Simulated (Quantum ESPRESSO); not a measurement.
# SiO2 (Stishovite): functionals and potentials for phonons, part 4 of 5

Aim: how far do the phonons of SiO2 (Stishovite) hang on the functional and the potentials?

Quantum ESPRESSO 7.5; DFT LDA, scalar-relativistic, plane waves, PseudoDojo norm-conserving pseudopotentials.

So far. Step 12 (Linear response at Γ, PBE, PseudoDojo NC): The acoustic modes at Γ come out as far as 38.0 cm⁻¹ from zero, where they should vanish, a sizeable error of basis and grid; the Born charges miss their sum rule by 4.2e-4 e, which is good. Step 13 (Modes with the sum rule, PBE, PseudoDojo NC): With PBE and PseudoDojo NC the highest optical mode lies at 908 cm⁻¹, -4.4 % from the first level, in a cell 5.4 % larger.

**14. A frozen mode, PBE, PseudoDojo NC**

Level of this step: DFT PBE, scalar-relativistic, plane waves, PseudoDojo norm-conserving pseudopotentials (Quantum ESPRESSO).

The atoms are moved along one mode, by 0.015 Å at most in any Cartesian component, and the restoring forces give its frequency without the response code: a check of the response kernel of this functional.

The input, frozen.in:

```
&control
   calculation = 'scf'
   prefix = 'x'
   outdir = './tmp'
   pseudo_dir = './pseudo'
   tprnfor = .true.
/
&system
   ibrav = 6
   celldm(1) = 7.99139321
   celldm(3) = 0.63592381
   nat = 6
   ntyp = 2
   ecutwfc = 84.0
   occupations = 'fixed'
   nbnd = 18
/
&electrons
   conv_thr = 1.0d-11
   mixing_beta = 0.7
   electron_maxstep = 100
/
ATOMIC_SPECIES
 Si     28.0850  Si.upf
 O      15.9990  O.upf
ATOMIC_POSITIONS crystal
 Si     0.000000000   0.000000000   0.000000000
 Si     0.500000000   0.500000000   0.500000000
 O      0.310408276   0.310408276   0.000000000
 O      0.196685829   0.803314171   0.500000000
 O      0.689591724   0.689591724   0.000000000
 O      0.803314171   0.196685829   0.500000000
K_POINTS automatic
 8 8 8 0 0 0
```

Launch:

```sh
OMP_NUM_THREADS=1 mpirun -n 8 pw.x -nk 8 -in frozen.in > frozen.out
```

Output:

```text
[banner, memory and clock lines left out]
Program PWSCF v.7.5

     G-vector sticks info

     bravais-lattice index     =            6
     lattice parameter (alat)  =       7.9914  a.u.
     unit-cell volume          =     324.5433 (a.u.)^3
     number of atoms/cell      =            6
     number of atomic types    =            2
     number of electrons       =        32.00
     number of Kohn-Sham states=           18
     kinetic-energy cutoff     =      84.0000  Ry
     charge density cutoff     =     336.0000  Ry
     scf convergence threshold =      1.0E-11
     mixing beta               =       0.7000
     number of iterations used =            8  plain     mixing
     Exchange-correlation= PBE
                           (   1   4   3   4   0   0   0)

     celldm(1)=   7.991393  celldm(2)=   0.000000  celldm(3)=   0.635924
     celldm(4)=   0.000000  celldm(5)=   0.000000  celldm(6)=   0.000000

     crystal axes: (cart. coord. in units of alat)
               a(1) = (   1.000000   0.000000   0.000000 )
               a(2) = (   0.000000   1.000000   0.000000 )
               a(3) = (   0.000000   0.000000   0.635924 )

     reciprocal axes: (cart. coord. in units 2 pi/alat)
               b(1) = (  1.000000  0.000000  0.000000 )
               b(2) = (  0.000000  1.000000  0.000000 )
               b(3) = (  0.000000  0.000000  1.572515 )

     PseudoPot. # 1 for Si read from file:
     ./pseudo/Si.upf
     Pseudo is Norm-conserving + core correction, Zval =  4.0
     Using radial grid of 1510 points,  6 beta functions with:
                l(1) =   0
                l(2) =   0
                l(3) =   1
                l(4) =   1
                l(5) =   2
                l(6) =   2

     PseudoPot. # 2 for O  read from file:
     ./pseudo/O.upf
     Pseudo is Norm-conserving + core correction, Zval =  6.0
     Using radial grid of  936 points,  5 beta functions with:
                l(1) =   0
                l(2) =   0
                l(3) =   1
                l(4) =   1
                l(5) =   2

     atomic species   valence    mass     pseudopotential
     Si                4.00    28.08500     Si( 1.00)
     O                 6.00    15.99900     O ( 1.00)

      8 Sym. Ops., with inversion, found

   Cartesian axes

     site n.     atom                  positions (alat units)
         1        Si     tau(   1) = (   0.0000000   0.0000000   0.0000000  )
         2        Si     tau(   2) = (   0.5000000   0.5000000   0.3179619  )
         3        O      tau(   3) = (   0.3104083   0.3104083   0.0000000  )
         4        O      tau(   4) = (   0.1966858   0.8033142   0.3179619  )
         5        O      tau(   5) = (   0.6895917   0.6895917   0.0000000  )
         6        O      tau(   6) = (   0.8033142   0.1966858   0.3179619  )

     number of k points=   105

     Number of k-points >= 100: set verbosity='high' to print them.

     Dense  grid:    33785 G-vectors     FFT dimensions: (  48,  48,  30)

     Initial potential from superposition of free atoms

     starting charge      31.9988, renormalised to      32.0000
     Starting wfcs are   24 randomized atomic wfcs

     per-process dynamical memory:    42.0 Mb

     Self-consistent Calculation

     iteration #  1     ecut=    84.00 Ry     beta= 0.70
     Davidson diagonalization with overlap
     ethr =  1.00E-02,  avg # of iterations =  2.9

     total energy              =    -149.28263978 Ry
     estimated scf accuracy    <       1.12961228 Ry

     iteration #  2     ecut=    84.00 Ry     beta= 0.70
     Davidson diagonalization with overlap
     ethr =  3.53E-03,  avg # of iterations =  2.0

     total energy              =    -149.65248135 Ry
     estimated scf accuracy    <       0.50862263 Ry

     iteration #  3     ecut=    84.00 Ry     beta= 0.70
     Davidson diagonalization with overlap
     ethr =  1.59E-03,  avg # of iterations =  2.0

     total energy              =    -149.72980893 Ry
     estimated scf accuracy    <       0.00676448 Ry

     iteration #  4     ecut=    84.00 Ry     beta= 0.70
     Davidson diagonalization with overlap
     ethr =  2.11E-05,  avg # of iterations =  5.6

     total energy              =    -149.73341173 Ry
     estimated scf accuracy    <       0.00429388 Ry

     iteration #  5     ecut=    84.00 Ry     beta= 0.70
     Davidson diagonalization with overlap
     ethr =  1.34E-05,  avg # of iterations =  1.9

     total energy              =    -149.73320189 Ry
     estimated scf accuracy    <       0.00115842 Ry

     iteration #  6     ecut=    84.00 Ry     beta= 0.70
     Davidson diagonalization with overlap
     ethr =  3.62E-06,  avg # of iterations =  2.3

     total energy              =    -149.73336034 Ry
     estimated scf accuracy    <       0.00004968 Ry

     iteration #  7     ecut=    84.00 Ry     beta= 0.70
     Davidson diagonalization with overlap
     ethr =  1.55E-07,  avg # of iterations =  2.6

     total energy              =    -149.73338214 Ry
     estimated scf accuracy    <       0.00000691 Ry

     iteration #  8     ecut=    84.00 Ry     beta= 0.70
     Davidson diagonalization with overlap
     ethr =  2.16E-08,  avg # of iterations =  2.0

     total energy              =    -149.73338329 Ry
     estimated scf accuracy    <       0.00000010 Ry

     iteration #  9     ecut=    84.00 Ry     beta= 0.70
     Davidson diagonalization with overlap
     ethr =  3.15E-10,  avg # of iterations =  3.2

     total energy              =    -149.73338334 Ry
     estimated scf accuracy    <          1.4E-09 Ry

     iteration # 10     ecut=    84.00 Ry     beta= 0.70
     Davidson diagonalization with overlap
     ethr =  4.22E-12,  avg # of iterations =  4.4

     total energy              =    -149.73338334 Ry
     estimated scf accuracy    <          5.4E-10 Ry

     iteration # 11     ecut=    84.00 Ry     beta= 0.70
     Davidson diagonalization with overlap
     ethr =  1.69E-12,  avg # of iterations =  2.0

     total energy              =    -149.73338334 Ry
     estimated scf accuracy    <          1.9E-11 Ry

     iteration # 12     ecut=    84.00 Ry     beta= 0.70
     Davidson diagonalization with overlap
     ethr =  1.00E-13,  avg # of iterations =  2.0

     End of self-consistent calculation

     Number of k-points >= 100: set verbosity='high' to print the bands.

     highest occupied, lowest unoccupied level (ev):    10.0558   15.1665

!    total energy              =    -149.73338334 Ry
     estimated scf accuracy    <          6.1E-12 Ry

     The total energy is the sum of the following terms:
     one-electron contribution =     -14.79497834 Ry
     hartree contribution      =      32.01114765 Ry
     xc contribution           =     -40.60294665 Ry
     ewald contribution        =    -126.34660600 Ry

     convergence has been achieved in  12 iterations

     Forces acting on atoms (cartesian axes, Ry/au):

     atom    1 type  1   force =     0.00000000    0.00000000    0.00000000
     atom    2 type  1   force =     0.00000000    0.00000000    0.00000000
     atom    3 type  2   force =    -0.02854901   -0.02854901   -0.00000000
     atom    4 type  2   force =    -0.02813538    0.02813538   -0.00000000
     atom    5 type  2   force =     0.02854901    0.02854901   -0.00000000
     atom    6 type  2   force =     0.02813538   -0.02813538    0.00000000

     Total force =     0.080166     Total SCF correction =     0.000002

     XML data file, charge density, pseudopotentials, collected wavefunctions
```

It took 18 s on 8 MPI ranks of Arm Neoverse V2, shared host.

Numbers from this step:

* gap on the k-mesh: 5.111 eV
* frequency from the forces: 908.7 cm⁻¹
* frequency from linear response: 908.3 cm⁻¹

The forces give 908.7 cm⁻¹ against 908.3 cm⁻¹ from linear response after the sum rule.

**15. A frozen mode, PBE, PseudoDojo NC**

The atoms are moved along one mode, by 0.015 Å at most in any Cartesian component, and the restoring forces give its frequency without the response code: a check of the response kernel of this functional.

Changes to frozen.in since step 14:

```diff
@@ -28,6 +28,6 @@
  Si     0.500000000   0.500000000   0.500000000
- O      0.310408276   0.310408276   0.000000000
- O      0.196685829   0.803314171   0.500000000
- O      0.689591724   0.689591724   0.000000000
- O      0.803314171   0.196685829   0.500000000
+ O      0.310408276   0.303314171   0.000000000
+ O      0.189591724   0.803314171   0.500000000
+ O      0.689591724   0.696685829   0.000000000
+ O      0.810408276   0.196685829   0.500000000
 K_POINTS automatic
```

Output:

```text
[banners, grids, parts of the stress and lines that vanish by symmetry left out]
[banner, memory and clock lines left out]
Program PWSCF v.7.5

[...]
kinetic-energy cutoff     =      84.0000  Ry
     charge density cutoff     =     336.0000  Ry
     scf convergence threshold =      1.0E-11
[...]
Exchange-correlation= PBE
                           (   1   4   3   4   0   0   0)
[...]
8 Sym. Ops., with inversion, found ( 4 have fractional translation)
[...]
number of k points=   125
[...]
End of self-consistent calculation
[...]
highest occupied, lowest unoccupied level (ev):    10.0483   15.1942
!    total energy              =    -149.73640097 Ry
[...]
convergence has been achieved in  12 iterations
[...]
atom    1 type  1   force =     0.00000000    0.00000000    0.00000000
     atom    2 type  1   force =     0.00000000    0.00000000   -0.00000000
     atom    3 type  2   force =    -0.00162389    0.00181386    0.00000000
     atom    4 type  2   force =     0.00162389    0.00181386   -0.00000000
     atom    5 type  2   force =     0.00162389   -0.00181386    0.00000000
     atom    6 type  2   force =    -0.00162389   -0.00181386    0.00000000
     Total force =     0.004869     Total SCF correction =     0.000000

     XML data file, charge density, pseudopotentials, collected wavefunctions
```

Run time: 21 s. Hardware: 8 MPI ranks.

Numbers from this step:

```yaml
gap_on_the_k_mesh: 5.146 eV
frequency_from_the_forces: 223.8 cm⁻¹
frequency_from_linear_response: 223.3 cm⁻¹
```

The forces give 223.8 cm⁻¹ against 223.3 cm⁻¹ from linear response after the sum rule.

**16. Modes along a direction of q (0 0 1)**

The input, dynmat.in:

```
&input
   fildyn = 'g.dyn'
   asr = 'crystal'
   fileig = 'dynmat.eig'
   q(1) = 0.0
   q(2) = 0.0
   q(3) = 1.0
/
```

Launch:

```sh
dynmat.x -in dynmat.in > dynmat.out
```

Output:

```text
[banners, grids, parts of the stress and lines that vanish by symmetry left out]
[banner, memory and clock lines left out]
Program DYNMAT v.7.5

     Reading Dynamical Matrix from file g.dyn
     ...Force constants read
     ...epsilon and Z* read
     Acoustic Sum Rule: || Z*(ASR) - Z*(orig)|| =    2.876238E-04
     Acoustic Sum Rule: ||dyn(ASR) - dyn(orig)||=    3.123001E-03

     Polarizability (A^3 units)
     multiply by 0.552430 for Clausius-Mossotti correction
         9.082234    0.000000    0.000000
         0.000000    9.082234    0.000000
         0.000000    0.000000    9.741245

     IR activities are in (D/A)^2/amu units

# mode   [cm-1]    [THz]      IR
    1     -0.00   -0.0000    0.0000
    2     -0.00   -0.0000    0.0000
[...]
17    908.29   27.2298    0.0000
   18   1020.32   30.5883   51.0099

[end of the log left out, with the tail of the file of modes that dynmat.x writes under the same name]
```

Run time: 0.47 s. Hardware: 1 thread.

Read from the output:

- highest mode moved by the LO-TO term: 1020 cm⁻¹

Zone-centre frequencies as printed; negative means imaginary. Modes:

| mode | frequency (cm⁻¹) |
| --- | --- |
| 1 | 0 |
| 2 | 0 |
| 3 | 0 |
| 4 | 223.3 |
| 5 | 373.5 |
| 6 | 435.1 |
| 7 | 435.1 |
| 8 | 538.9 |
| 9 | 538.9 |
| 10 | 564.7 |
| 11 | 564.7 |
| 12 | 577.3 |
| 13 | 722.2 |
| 14 | 730.9 |
| 15 | 800.1 |
| 16 | 800.1 |
| 17 | 908.3 |
| 18 | 1020 |

The field moves one mode, from 635 to 1020 cm⁻¹; the others stay.

**17. Relaxing the cell and atoms, PBEsol, PseudoDojo NC**

The potential files change with the level, under the same file names as before.

This step: DFT PBEsol, scalar-relativistic, plane waves, PseudoDojo norm-conserving pseudopotentials (Quantum ESPRESSO 7.5).

The input, relax.in:

```
&control
   calculation = 'vc-relax'
   prefix = 'x'
   outdir = './tmp'
   pseudo_dir = './pseudo'
   tprnfor = .true.
   tstress = .true.
   forc_conv_thr = 2.0d-05
   etot_conv_thr = 1.0d-07
   nstep = 40
/
&system
   ibrav = 6
   celldm(1) = 7.83359242
   celldm(3) = 0.6406005
   nat = 6
   ntyp = 2
   ecutwfc = 101
   occupations = 'fixed'
   nbnd = 18
/
&electrons
   conv_thr = 1.0d-11
   mixing_beta = 0.7
   electron_maxstep = 100
/
&ions
/
&cell
   press_conv_thr = 0.2
/
ATOMIC_SPECIES
 Si     28.0850  Si.upf
 O      15.9990  O.upf
ATOMIC_POSITIONS crystal
 Si     0.000000000   0.000000000   0.000000000
 Si     0.500000000   0.500000000   0.500000000
 O      0.305622825   0.305622825   0.000000000
 O      0.194377175   0.805622825   0.500000000
 O      0.694377175   0.694377175   0.000000000
 O      0.805622825   0.194377175   0.500000000
K_POINTS automatic
 6 6 8 0 0 0
```

Launch:

```sh
OMP_NUM_THREADS=1 mpirun -n 8 pw.x -nk 8 -in relax.in > relax.out
```

Output:

```text
[banners, grids, parts of the stress and lines that vanish by symmetry left out]
[banner, memory and clock lines left out]
Program PWSCF v.7.5

[...]
kinetic-energy cutoff     =     101.0000  Ry
     charge density cutoff     =     404.0000  Ry
     scf convergence threshold =      1.0E-11
[...]
energy convergence thresh.=      1.0E-07
     force convergence thresh. =      2.0E-05
     press convergence thresh. =      2.0E-01
     Exchange-correlation= PBESOL
                           (   1   4  10   8   0   0   0)
[...]
16 Sym. Ops., with inversion, found ( 8 have fractional translation)
[...]
number of k points=    50
[...]
End of self-consistent calculation
[...]
highest occupied, lowest unoccupied level (ev):    10.8372   16.7812
!    total energy              =    -149.38537251 Ry
[...]
convergence has been achieved in  12 iterations
[...]
number of k points=    50
[...]
c_bands:  1 eigenvalues not converged
     c_bands:  1 eigenvalues not converged
     c_bands:  1 eigenvalues not converged
[...]
End of self-consistent calculation
[...]
highest occupied, lowest unoccupied level (ev):    10.3852   15.8551
!    total energy              =    -149.38787216 Ry
[...]
convergence has been achieved in  13 iterations
[...]
atom    1 type  1   force =     0.00000000    0.00000000    0.00000000
     atom    2 type  1   force =     0.00000000    0.00000000    0.00000000
     atom    3 type  2   force =     0.00000459    0.00000459   -0.00000000
     atom    4 type  2   force =    -0.00000459    0.00000459   -0.00000000
     atom    5 type  2   force =    -0.00000459   -0.00000459   -0.00000000
     atom    6 type  2   force =     0.00000459   -0.00000459   -0.00000000
     Total force =     0.000013     Total SCF correction =     0.000000
[...]
total   stress  (Ry/bohr**3)                   (kbar)     P=       -0.06
[...]
XML data file, charge density, pseudopotentials, collected wavefunctions
```

Run time: 84 s. Hardware: 8 MPI ranks.

Relaxation path:

| step | energy less that of the first step (eV) | largest force (eV/Å) | pressure (GPa) | volume (Å³) |
| --- | --- | --- | --- | --- |
| 1 | 0.0000 | 0.1188 | 8.94 | 45.63 |
| 2 | -0.0148 | 0.2311 | -5.98 | 47.74 |
| 3 | -0.0337 | 0.0503 | -0.21 | 46.90 |
| 4 | -0.0339 | 0.0194 | 0.08 | 46.88 |
| 5 | -0.0339 | 0.0012 | 0.05 | 46.90 |
| 6 | -0.0339 | 0.0002 | 0.01 | 46.91 |
| 7 | -0.0339 | 0.0002 | -0.01 | 46.91 |
| 8 | -0.0340 | 0.0002 | -0.01 | 46.91 |

| conventional cell, symmetrised | before | after | change |
| --- | --- | --- | --- |
| a (Å) | 4.145 | 4.187 | +1.0 % |
| b (Å) | 4.145 | 4.187 | +1.0 % |
| c (Å) | 2.656 | 2.676 | +0.8 % |
| volume (Å³/atom) | 7.61 | 7.82 | +2.8 % |

The relaxed structure:

```xyz
6
Lattice="4.1870 0.0000 0.0000 0.0000 4.1870 0.0000 0.0000 0.0000 2.6757" Properties=species:S:1:pos:R:3 pbc="T T T"
Si    0.0000    0.0000    0.0000
Si    2.0935    2.0935    1.3378
O     1.2812    1.2812    0.0000
O     0.8123    3.3747    1.3378
O     2.9058    2.9058    0.0000
O     3.3747    0.8123    1.3378
```

Numbers from this step:

| Quantity | Value |
| --- | --- |
| volume per atom | 7.818 Å³ |
| pressure | -0.005667 GPa |
| gap on the k-mesh | 5.470 eV |

The volume changes by +2.8 % from the cell with which this run began.

**18. Ground state, PBEsol, PseudoDojo NC**

The input, scf.in:

```
&control
   calculation = 'scf'
   prefix = 'x'
   outdir = './tmp'
   pseudo_dir = './pseudo'
   tprnfor = .true.
   tstress = .true.
/
&system
   ibrav = 6
   celldm(1) = 7.91226506
   celldm(3) = 0.63904642
   nat = 6
   ntyp = 2
   ecutwfc = 84.0
   occupations = 'fixed'
   nbnd = 18
/
&electrons
   conv_thr = 1.0d-12
   mixing_beta = 0.7
   electron_maxstep = 100
/
ATOMIC_SPECIES
 Si     28.0850  Si.upf
 O      15.9990  O.upf
ATOMIC_POSITIONS crystal
 Si     0.000000000   0.000000000   0.000000000
 Si     0.500000000   0.500000000   0.500000000
 O      0.306004010   0.306004010   0.000000000
 O      0.193995990   0.806004010   0.500000000
 O      0.693995990   0.693995990   0.000000000
 O      0.806004010   0.193995990   0.500000000
K_POINTS automatic
 8 8 8 0 0 0
```

Launch:

```sh
OMP_NUM_THREADS=1 mpirun -n 8 pw.x -nk 8 -in scf.in > scf.out
```

Output:

```text
[banners, grids, parts of the stress and lines that vanish by symmetry left out]
[banner, memory and clock lines left out]
Program PWSCF v.7.5

[...]
kinetic-energy cutoff     =      84.0000  Ry
     charge density cutoff     =     336.0000  Ry
     scf convergence threshold =      1.0E-12
[...]
Exchange-correlation= PBESOL
                           (   1   4  10   8   0   0   0)
[...]
16 Sym. Ops., with inversion, found ( 8 have fractional translation)
[...]
number of k points=    75
[...]
End of self-consistent calculation
[...]
highest occupied, lowest unoccupied level (ev):    10.3851   15.8551
!    total energy              =    -149.38780476 Ry
[...]
convergence has been achieved in  13 iterations
[...]
atom    1 type  1   force =     0.00000000    0.00000000   -0.00000000
     atom    2 type  1   force =     0.00000000    0.00000000    0.00000000
     atom    3 type  2   force =     0.00003067    0.00003067   -0.00000000
     atom    4 type  2   force =    -0.00003067    0.00003067    0.00000000
     atom    5 type  2   force =    -0.00003067   -0.00003067   -0.00000000
     atom    6 type  2   force =     0.00003067   -0.00003067   -0.00000000
     Total force =     0.000087     Total SCF correction =     0.000000
[...]
total   stress  (Ry/bohr**3)                   (kbar)     P=       -0.55
[...]
XML data file, charge density, pseudopotentials, collected wavefunctions
```

It took 14 s on 8 MPI ranks; 1.9 min of CPU time.

Numbers from this step:

| Item | Value |
| --- | --- |
| pressure | -0.05500 GPa |

[end of part 4 of 5]

[Host names and launcher messages were left out of these logs when they were recorded.]

[Logs are printed without paths, hosts, clocks, repeated set-up lines and the standing remarks that a program may print on its own settings, such as how far it seeks lower states.]

[Hosts, paths, dates, database ids (printed as entryN), source tags and the programs' standing remarks are cut or masked in the printed files.]
